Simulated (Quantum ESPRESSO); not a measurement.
# Collinear magnetic orders of NaFeO2 with Quantum ESPRESSO

Wanted: the moments of NaFeO2 and the energy of each order that was tried.

Method: LDA; plane waves with GBRV 1.5 LDA potentials, no spin-orbit coupling, in Quantum ESPRESSO 7.5.

## 1. The structure

It takes space group R-3m (No. 166, trigonal). The conventional cell has a = 3.018 Å, b = 3.018 Å, c = 16.011 Å, α = 90.00°, β = 90.00°, γ = 120.00°. Na has 6 O at 2.35 Å nearest. Fe has 6 O at 2.06 Å nearest. O has 3 Fe at 2.06 Å and 3 Na at 2.35 Å nearest. Farther neighbours and most contacts between anions are not listed.

The cell comes from Materials Project 2023-11-01, a database of computed structures, and need not be the stable phase.

## 2. Start 1: ferro +

The signs are those of the starting moments on the seeded atoms, the atoms that are given a moment.

pw.in reads:

```
&CONTROL
  calculation = 'scf'
  prefix = 'pwscf'
  outdir = './tmp'
  pseudo_dir = './pseudo'
  disk_io = 'nowf'
/
&SYSTEM
  ibrav = 0
  nat = 4
  ntyp = 3
  ecutwfc = 40
  ecutrho = 280
  nbnd = 29
  occupations = 'smearing'
  smearing = 'fd'
  degauss = 0.00367493
  nspin = 2
  starting_magnetization(1) = 0
  starting_magnetization(2) = 0.25
  starting_magnetization(3) = 0
/
&ELECTRONS
  conv_thr = 8d-09
  electron_maxstep = 150
  mixing_beta = 0.3
/
ATOMIC_SPECIES
Na     22.9898 na_lda_v1.5.uspp.F.UPF
Fe     55.8450 fe_lda_v1.5.uspp.F.UPF
O      15.9990 o_lda_v1.2.uspp.F.UPF
CELL_PARAMETERS angstrom
   1.5090029946    0.8712232851    5.3370547170
  -1.5090029946    0.8712232851    5.3370547170
   0.0000000000   -1.7424465702    5.3370547170
ATOMIC_POSITIONS crystal
Na      0.0000000000    0.0000000000    0.0000000000
Fe      0.5000000000    0.5000000000    0.5000000000
O       0.7651388400    0.7651388400    0.7651388400
O       0.2348611600    0.2348611600    0.2348611600
K_POINTS automatic
8 8 8 0 0 0
```

On the command line:

```sh
> OMP_NUM_THREADS=1 mpirun -n 4 pw.x -nk 4 -in pw.in > pw.out
```

The program printed:

```text
Program PWSCF v.7.5 starts

     Message from routine setup:
     using ibrav=0 with symmetry is DISCOURAGED, use correct ibrav instead

     K-points division:     npool     =       4
     Subspace diagonalization in iterative solution of the eigenvalue problem:

     G-vector sticks info
     --------------------
     sticks:   dense  smooth     PW     G-vecs:    dense   smooth      PW
     Sum        1305     747    255                22505     9743    1991

     Using Slab Decomposition

     bravais-lattice index     =            0
     lattice parameter (alat)  =      10.6095  a.u.
     unit-cell volume          =     284.0986 (a.u.)^3
     number of atoms/cell      =            4
     number of atomic types    =            3
     number of electrons       =        37.00
     number of Kohn-Sham states=           29
     kinetic-energy cutoff     =      40.0000  Ry
     charge density cutoff     =     280.0000  Ry
     scf convergence threshold =      8.0E-09
     mixing beta               =       0.3000
     number of iterations used =            8  plain     mixing
     Exchange-correlation= SLA  PZ   NOGX NOGC
                           (   1   1   0   0   0   0   0)

     celldm(1)=  10.609474  celldm(2)=   0.000000  celldm(3)=   0.000000
     celldm(4)=   0.000000  celldm(5)=   0.000000  celldm(6)=   0.000000

     crystal axes: (cart. coord. in units of alat)
               a(1) = (   0.268779   0.155180   0.950619 )
               a(2) = (  -0.268779   0.155180   0.950619 )
               a(3) = (   0.000000  -0.310359   0.950619 )

     reciprocal axes: (cart. coord. in units 2 pi/alat)
               b(1) = (  1.860265  1.074025  0.350649 )
               b(2) = ( -1.860265  1.074025  0.350649 )
               b(3) = (  0.000000 -2.148049  0.350649 )

     PseudoPot. # 1 for Na read from file:
     na_lda_v1.5.uspp.F.UPF
     Pseudo is Ultrasoft, Zval =  9.0
     Generated by new atomic code, or converted to UPF format
     Using radial grid of  819 points,  5 beta functions with:
                l(1) =   0
                l(2) =   0
                l(3) =   1
                l(4) =   1
                l(5) =   2
     Q(r) pseudized with  8 coefficients,  rinner =    1.250   1.250   1.250
                                                       1.250   1.250

     PseudoPot. # 2 for Fe read from file:
     fe_lda_v1.5.uspp.F.UPF
     Pseudo is Ultrasoft + core correction, Zval = 16.0
     Generated by new atomic code, or converted to UPF format
     Using radial grid of  861 points,  6 beta functions with:
                l(1) =   0
                l(2) =   0
                l(3) =   1
                l(4) =   1
                l(5) =   2
                l(6) =   2
     Q(r) pseudized with  8 coefficients,  rinner =    1.000   1.000   1.000
                                                       1.000   1.000

     PseudoPot. # 3 for O  read from file:
     o_lda_v1.2.uspp.F.UPF
     Pseudo is Ultrasoft + core correction, Zval =  6.0
     Generated by new atomic code, or converted to UPF format
     Using radial grid of  737 points,  5 beta functions with:
                l(1) =   0
                l(2) =   0
                l(3) =   1
                l(4) =   1
                l(5) =   2
     Q(r) pseudized with  8 coefficients,  rinner =    0.900   0.900   0.900
                                                       0.900   0.900

     atomic species   valence    mass     pseudopotential
     Na                9.00    22.98980     Na( 1.00)
     Fe               16.00    55.84500     Fe( 1.00)
     O                 6.00    15.99900     O ( 1.00)

     Starting magnetic structure
     atomic species   magnetization
     Na              0.000
     Fe              0.250
     O               0.000

     12 Sym. Ops., with inversion, found

   Cartesian axes

     site n.     atom                  positions (alat units)
         1        Na     tau(   1) = (   0.0000000   0.0000000   0.0000000  )
         2        Fe     tau(   2) = (   0.0000000   0.0000000   1.4259291  )
         3        O      tau(   3) = (  -0.0000000   0.0000000   2.1820675  )
         4        O      tau(   4) = (  -0.0000000   0.0000000   0.6697907  )

     number of k points=    65  Fermi-Dirac smearing, width (Ry)=  0.0037
                       cart. coord. in units 2pi/alat
        k(    1) = (   0.0000000   0.0000000   0.0000000), wk =   0.0019531
        k(    2) = (   0.0000000  -0.2685062   0.0438311), wk =   0.0117188
        k(    3) = (   0.0000000  -0.5370123   0.0876621), wk =   0.0117188
        k(    4) = (   0.0000000  -0.8055185   0.1314932), wk =   0.0117188
        k(    5) = (  -0.0000000   1.0740247  -0.1753243), wk =   0.0058594
        [... 60 further k-points ...]

     Dense  grid:    22505 G-vectors     FFT dimensions: (  60,  60,  60)

     Smooth grid:     9743 G-vectors     FFT dimensions: (  45,  45,  45)

     Check: negative core charge=   -0.000029
     Generating pointlists ...
     new r_m :   0.1727 (alat units)  1.8318 (a.u.) for type    1
     new r_m :   0.1511 (alat units)  1.6029 (a.u.) for type    2
     new r_m :   0.1511 (alat units)  1.6029 (a.u.) for type    3

     Initial potential from superposition of free atoms

     starting charge      35.9945, renormalised to      37.0000
     Starting wfcs are   26 randomized atomic wfcs +    3 random wfcs

     Self-consistent Calculation

     iteration #  1     ecut=    40.00 Ry     beta= 0.30
     Davidson diagonalization with overlap
     ethr =  1.00E-02,  avg # of iterations =  5.1

     total energy              =    -410.01505976 Ry
     estimated scf accuracy    <       0.71071810 Ry

     total magnetization       =     4.87 Bohr mag/cell
     absolute magnetization    =     4.87 Bohr mag/cell

     iteration #  2     ecut=    40.00 Ry     beta= 0.30
     Davidson diagonalization with overlap
     ethr =  1.92E-03,  avg # of iterations =  1.6

     total energy              =    -409.99516604 Ry
     estimated scf accuracy    <       1.03866602 Ry

     total magnetization       =     2.50 Bohr mag/cell
     absolute magnetization    =     2.52 Bohr mag/cell

     iteration #  3     ecut=    40.00 Ry     beta= 0.30
     Davidson diagonalization with overlap
     ethr =  1.92E-03,  avg # of iterations =  1.0

     total energy              =    -410.10625168 Ry
     estimated scf accuracy    <       0.14568404 Ry

     total magnetization       =     4.61 Bohr mag/cell
     absolute magnetization    =     4.61 Bohr mag/cell

     [... further iterations left out ...]

     iteration # 11     ecut=    40.00 Ry     beta= 0.30
     Davidson diagonalization with overlap
     ethr =  3.24E-08,  avg # of iterations =  1.4

     total energy              =    -410.11812186 Ry
     estimated scf accuracy    <       0.00000728 Ry

     total magnetization       =     4.56 Bohr mag/cell
     absolute magnetization    =     4.56 Bohr mag/cell

     iteration # 12     ecut=    40.00 Ry     beta= 0.30
     Davidson diagonalization with overlap
     ethr =  1.97E-08,  avg # of iterations =  1.0

     total energy              =    -410.11812239 Ry
     estimated scf accuracy    <       0.00000016 Ry

     total magnetization       =     4.56 Bohr mag/cell
     absolute magnetization    =     4.56 Bohr mag/cell

     iteration # 13     ecut=    40.00 Ry     beta= 0.30
     Davidson diagonalization with overlap
     ethr =  4.35E-10,  avg # of iterations =  2.0

     total energy              =    -410.11812243 Ry
     estimated scf accuracy    <       0.00000006 Ry

     total magnetization       =     4.56 Bohr mag/cell
     absolute magnetization    =     4.56 Bohr mag/cell

     iteration # 14     ecut=    40.00 Ry     beta= 0.30
     Davidson diagonalization with overlap
     ethr =  1.60E-10,  avg # of iterations =  1.0

     Magnetic moment per site  (integrated on atomic sphere of radius R)
     atom   1 (R=0.173)  charge=  8.0032  magn=  0.0089
     atom   2 (R=0.151)  charge= 13.2126  magn=  3.5866
     atom   3 (R=0.151)  charge=  5.5595  magn=  0.3076
     atom   4 (R=0.151)  charge=  5.5595  magn=  0.3076

     End of self-consistent calculation

     Number of k-points >= 100: set verbosity='high' to print the bands.

     the Fermi energy is     8.9680 ev

!    total energy              =    -410.11812243 Ry
     estimated scf accuracy    <          2.2E-09 Ry
     smearing contrib. (-TS)   =      -0.00194516 Ry
     internal energy E=F+TS    =    -410.11617728 Ry

     The total energy is F=E-TS. E is the sum of the following terms:
     one-electron contribution =    -243.17401317 Ry
     hartree contribution      =     137.87084263 Ry
     xc contribution           =     -57.23293544 Ry
     ewald contribution        =    -247.58007130 Ry

     total magnetization       =     4.56 Bohr mag/cell
     absolute magnetization    =     4.56 Bohr mag/cell

     convergence has been achieved in  14 iterations

=------------------------------------------------------------------------------=
   JOB DONE.
=------------------------------------------------------------------------------=
```

The job ended after 44 s (4 MPI ranks of Intel Xeon 6975P-C (Granite Rapids), shared host; peak memory 0.47 GiB; 2.9 min of CPU time).

Spin moment in the atom's sphere by atom:

```tsv
atom	spin moment in the atom's sphere (μB)
Na1	0.01
Fe2	3.59
O3	0.31
O4	0.31
```

Read from the output:

* smearing term TS: 0.02647 eV
* magnetization: 4.557 μB
* absolute magnetization: 4.559 μB
* final state: ferromagnetic

## 3. Start 2: antiferro q=(1/2,1/2,1/2) +−

This order needs a doubled cell of 8 atoms. The wavevector q is in fractions of the reciprocal vectors of the crystal's primitive cell, as the cells of these inputs are built from it; moments change sign between cells as cos(2π q·R).

pw.in reads:

```
&CONTROL
  calculation = 'scf'
  prefix = 'pwscf'
  outdir = './tmp'
  pseudo_dir = './pseudo'
  disk_io = 'nowf'
/
&SYSTEM
  ibrav = 0
  nat = 8
  ntyp = 4
  ecutwfc = 40
  ecutrho = 280
  nbnd = 49
  occupations = 'smearing'
  smearing = 'fd'
  degauss = 0.00367493
  nspin = 2
  starting_magnetization(1) = 0
  starting_magnetization(2) = 0.25
  starting_magnetization(3) = -0.25
  starting_magnetization(4) = 0
/
&ELECTRONS
  conv_thr = 1.6d-08
  electron_maxstep = 150
  mixing_beta = 0.3
/
ATOMIC_SPECIES
Na     22.9898 na_lda_v1.5.uspp.F.UPF
Fe1    55.8450 fe_lda_v1.5.uspp.F.UPF
Fe2    55.8450 fe_lda_v1.5.uspp.F.UPF
O      15.9990 o_lda_v1.2.uspp.F.UPF
CELL_PARAMETERS angstrom
   3.0180059892    1.7424465702   10.6741094340
   0.0000000000    1.7424465702   10.6741094340
   1.5090029946   -0.8712232851   10.6741094340
ATOMIC_POSITIONS crystal
Na      0.0000000000    0.0000000000    0.0000000000
Na      0.5000000000    0.0000000000    0.0000000000
Fe1     0.7500000000    0.5000000000    0.5000000000
Fe2     0.2500000000    0.5000000000    0.5000000000
O       0.6174305800    0.7651388400    0.7651388400
O       0.1174305800    0.7651388400    0.7651388400
O       0.8825694200    0.2348611600    0.2348611600
O       0.3825694200    0.2348611600    0.2348611600
K_POINTS automatic
4 8 8 0 0 0
```

The program printed:

```text
[banner, memory and clock lines left out]
Program PWSCF v.7.5 starts

     Message from routine setup:
     using ibrav=0 with symmetry is DISCOURAGED, use correct ibrav instead

     bravais-lattice index     =            0
     lattice parameter (alat)  =      21.2189  a.u.
     unit-cell volume          =     568.1972 (a.u.)^3
     number of atoms/cell      =            8
     number of atomic types    =            4
     number of electrons       =        74.00
     number of Kohn-Sham states=           49
     kinetic-energy cutoff     =      40.0000  Ry
     charge density cutoff     =     280.0000  Ry
     scf convergence threshold =      1.6E-08
     mixing beta               =       0.3000
     number of iterations used =            8  plain     mixing
     Exchange-correlation= SLA  PZ   NOGX NOGC
                           (   1   1   0   0   0   0   0)

     celldm(1)=  21.218948  celldm(2)=   0.000000  celldm(3)=   0.000000
     celldm(4)=   0.000000  celldm(5)=   0.000000  celldm(6)=   0.000000

     crystal axes: (cart. coord. in units of alat)
               a(1) = (   0.268779   0.155180   0.950619 )
               a(2) = (   0.000000   0.155180   0.950619 )
               a(3) = (   0.134389  -0.077590   0.950619 )

     reciprocal axes: (cart. coord. in units 2 pi/alat)
               b(1) = (  3.720531  2.148049 -0.350649 )
               b(2) = ( -3.720531  2.148049  0.701297 )
               b(3) = (  0.000000 -4.296099  0.701297 )

     PseudoPot. # 1 for Na read from file:
     na_lda_v1.5.uspp.F.UPF
     Pseudo is Ultrasoft, Zval =  9.0

     PseudoPot. # 2 for Fe read from file:
     fe_lda_v1.5.uspp.F.UPF
     Pseudo is Ultrasoft + core correction, Zval = 16.0

     PseudoPot. # 3 for Fe read from file:
     fe_lda_v1.5.uspp.F.UPF
     Pseudo is Ultrasoft + core correction, Zval = 16.0

     PseudoPot. # 4 for O  read from file:
     o_lda_v1.2.uspp.F.UPF
     Pseudo is Ultrasoft + core correction, Zval =  6.0

     atomic species   valence    mass     pseudopotential
     Na                9.00    22.98980     Na( 1.00)
     Fe1              16.00    55.84500     Fe( 1.00)
     Fe2              16.00    55.84500     Fe( 1.00)
     O                 6.00    15.99900     O ( 1.00)

     Starting magnetic structure
     atomic species   magnetization
     Na              0.000
     Fe1             0.250
     Fe2            -0.250
     O               0.000

     12 Sym. Ops., with inversion, found ( 6 have fractional translation)

   Cartesian axes

     site n.     atom                  positions (alat units)
         1        Na     tau(   1) = (   0.0000000   0.0000000   0.0000000  )
         2        Na     tau(   2) = (   0.1343894   0.0775898   0.4753097  )
         3        Fe1    tau(   3) = (   0.2687789   0.1551796   1.6635839  )
         4        Fe2    tau(   4) = (   0.1343894   0.0775898   1.1882742  )
         5        O      tau(   5) = (   0.2687789   0.1551796   2.0416531  )
         6        O      tau(   6) = (   0.1343894   0.0775898   1.5663434  )
         7        O      tau(   7) = (   0.2687789   0.1551796   1.2855148  )
         8        O      tau(   8) = (   0.1343894   0.0775898   0.8102051  )

     number of k points=    35  Fermi-Dirac smearing, width (Ry)=  0.0037
                       cart. coord. in units 2pi/alat
        k(    1) = (   0.0000000   0.0000000   0.0000000), wk =   0.0039062
        k(    2) = (   0.0000000  -0.5370123   0.0876621), wk =   0.0234375
        k(    3) = (   0.0000000  -1.0740247   0.1753243), wk =   0.0234375
        k(    4) = (   0.0000000  -1.6110370   0.2629864), wk =   0.0234375
        k(    5) = (  -0.0000000   2.1480494  -0.3506486), wk =   0.0117188
        [... 30 further k-points ...]

     Dense  grid:    44957 G-vectors     FFT dimensions: ( 120, 120, 120)

     Smooth grid:    19467 G-vectors     FFT dimensions: (  90,  90,  90)

     Check: negative core charge=   -0.000029
     Generating pointlists ...
     new r_m :   0.0863 (alat units)  1.8318 (a.u.) for type    1
     new r_m :   0.0755 (alat units)  1.6029 (a.u.) for type    2
     new r_m :   0.0755 (alat units)  1.6029 (a.u.) for type    3
     new r_m :   0.0755 (alat units)  1.6029 (a.u.) for type    4

     Initial potential from superposition of free atoms

     starting charge      71.9889, renormalised to      74.0000
     Starting wfcs are   52 randomized atomic wfcs

     Self-consistent Calculation

     iteration #  1     ecut=    40.00 Ry     beta= 0.30
     Davidson diagonalization with overlap
     ethr =  1.00E-02,  avg # of iterations =  3.6

     total energy              =    -820.02466576 Ry
     estimated scf accuracy    <       1.42644845 Ry

     total magnetization       =     0.00 Bohr mag/cell
     absolute magnetization    =     9.75 Bohr mag/cell

     iteration #  2     ecut=    40.00 Ry     beta= 0.30
     Davidson diagonalization with overlap
     ethr =  1.93E-03,  avg # of iterations =  2.1

     total energy              =    -820.00151169 Ry
     estimated scf accuracy    <       1.97148887 Ry

     total magnetization       =     0.00 Bohr mag/cell
     absolute magnetization    =     5.11 Bohr mag/cell

     [... further iterations left out ...]

     iteration # 17     ecut=    40.00 Ry     beta= 0.30
     Davidson diagonalization with overlap
     ethr =  1.13E-10,  avg # of iterations =  1.2

     total energy              =    -820.23692225 Ry
     estimated scf accuracy    <       0.00000002 Ry

     total magnetization       =     0.00 Bohr mag/cell
     absolute magnetization    =     9.08 Bohr mag/cell

     iteration # 18     ecut=    40.00 Ry     beta= 0.30
     Davidson diagonalization with overlap
     ethr =  2.88E-11,  avg # of iterations =  1.5

     Magnetic moment per site  (integrated on atomic sphere of radius R)
     atom   1 (R=0.086)  charge=  8.0034  magn= -0.0000
     atom   2 (R=0.086)  charge=  8.0034  magn= -0.0000
     atom   3 (R=0.076)  charge= 13.2129  magn=  3.5829
     atom   4 (R=0.076)  charge= 13.2129  magn= -3.5827
     atom   5 (R=0.076)  charge=  5.5591  magn= -0.3030
     atom   6 (R=0.076)  charge=  5.5591  magn=  0.3031
     atom   7 (R=0.076)  charge=  5.5591  magn= -0.3030
     atom   8 (R=0.076)  charge=  5.5591  magn=  0.3031

     End of self-consistent calculation

     [... lines left out ...]
     the Fermi energy is     8.9694 ev

!    total energy              =    -820.23692225 Ry
     estimated scf accuracy    <          5.3E-09 Ry
     smearing contrib. (-TS)   =      -0.00384617 Ry
     internal energy E=F+TS    =    -820.23307608 Ry

     The total energy is F=E-TS. E is the sum of the following terms:
     one-electron contribution =    -486.34830050 Ry
     hartree contribution      =     275.73820911 Ry
     xc contribution           =    -114.46284209 Ry
     ewald contribution        =    -495.16014260 Ry

     total magnetization       =     0.00 Bohr mag/cell
     absolute magnetization    =     9.07 Bohr mag/cell

     convergence has been achieved in  18 iterations
```

Wall time 6.3 min (4 MPI ranks); peak memory 1.4 GiB.

Spin moment in the atom's sphere by atom:

```tsv
atom	spin moment in the atom's sphere (μB)
Na1	0.00
Na2	0.00
Fe3	3.58
Fe4	-3.58
O5	-0.30
O6	0.30
O7	-0.30
O8	0.30
```

This step gave:

```
smearing term TS       : 0.05233 eV
magnetization          : 0 μB
absolute magnetization : 9.075 μB
final state            : antiferromagnetic
```

[end of part 1 of 2]

[Logs and program files are shortened in this print: banners, set-up blocks, solver, clock and traceback lines can be left out without a mark of their own.]

[Logs are printed without paths, hosts, clocks, repeated set-up lines and the standing remarks that a program may print on its own settings, such as how far it seeks lower states.]

[Hosts, paths, dates, database ids (printed as entryN), source tags and the programs' standing remarks are cut or masked in the printed files.]

[Where a cell is said to come from a database of computed structures, the database is the Materials Project.]
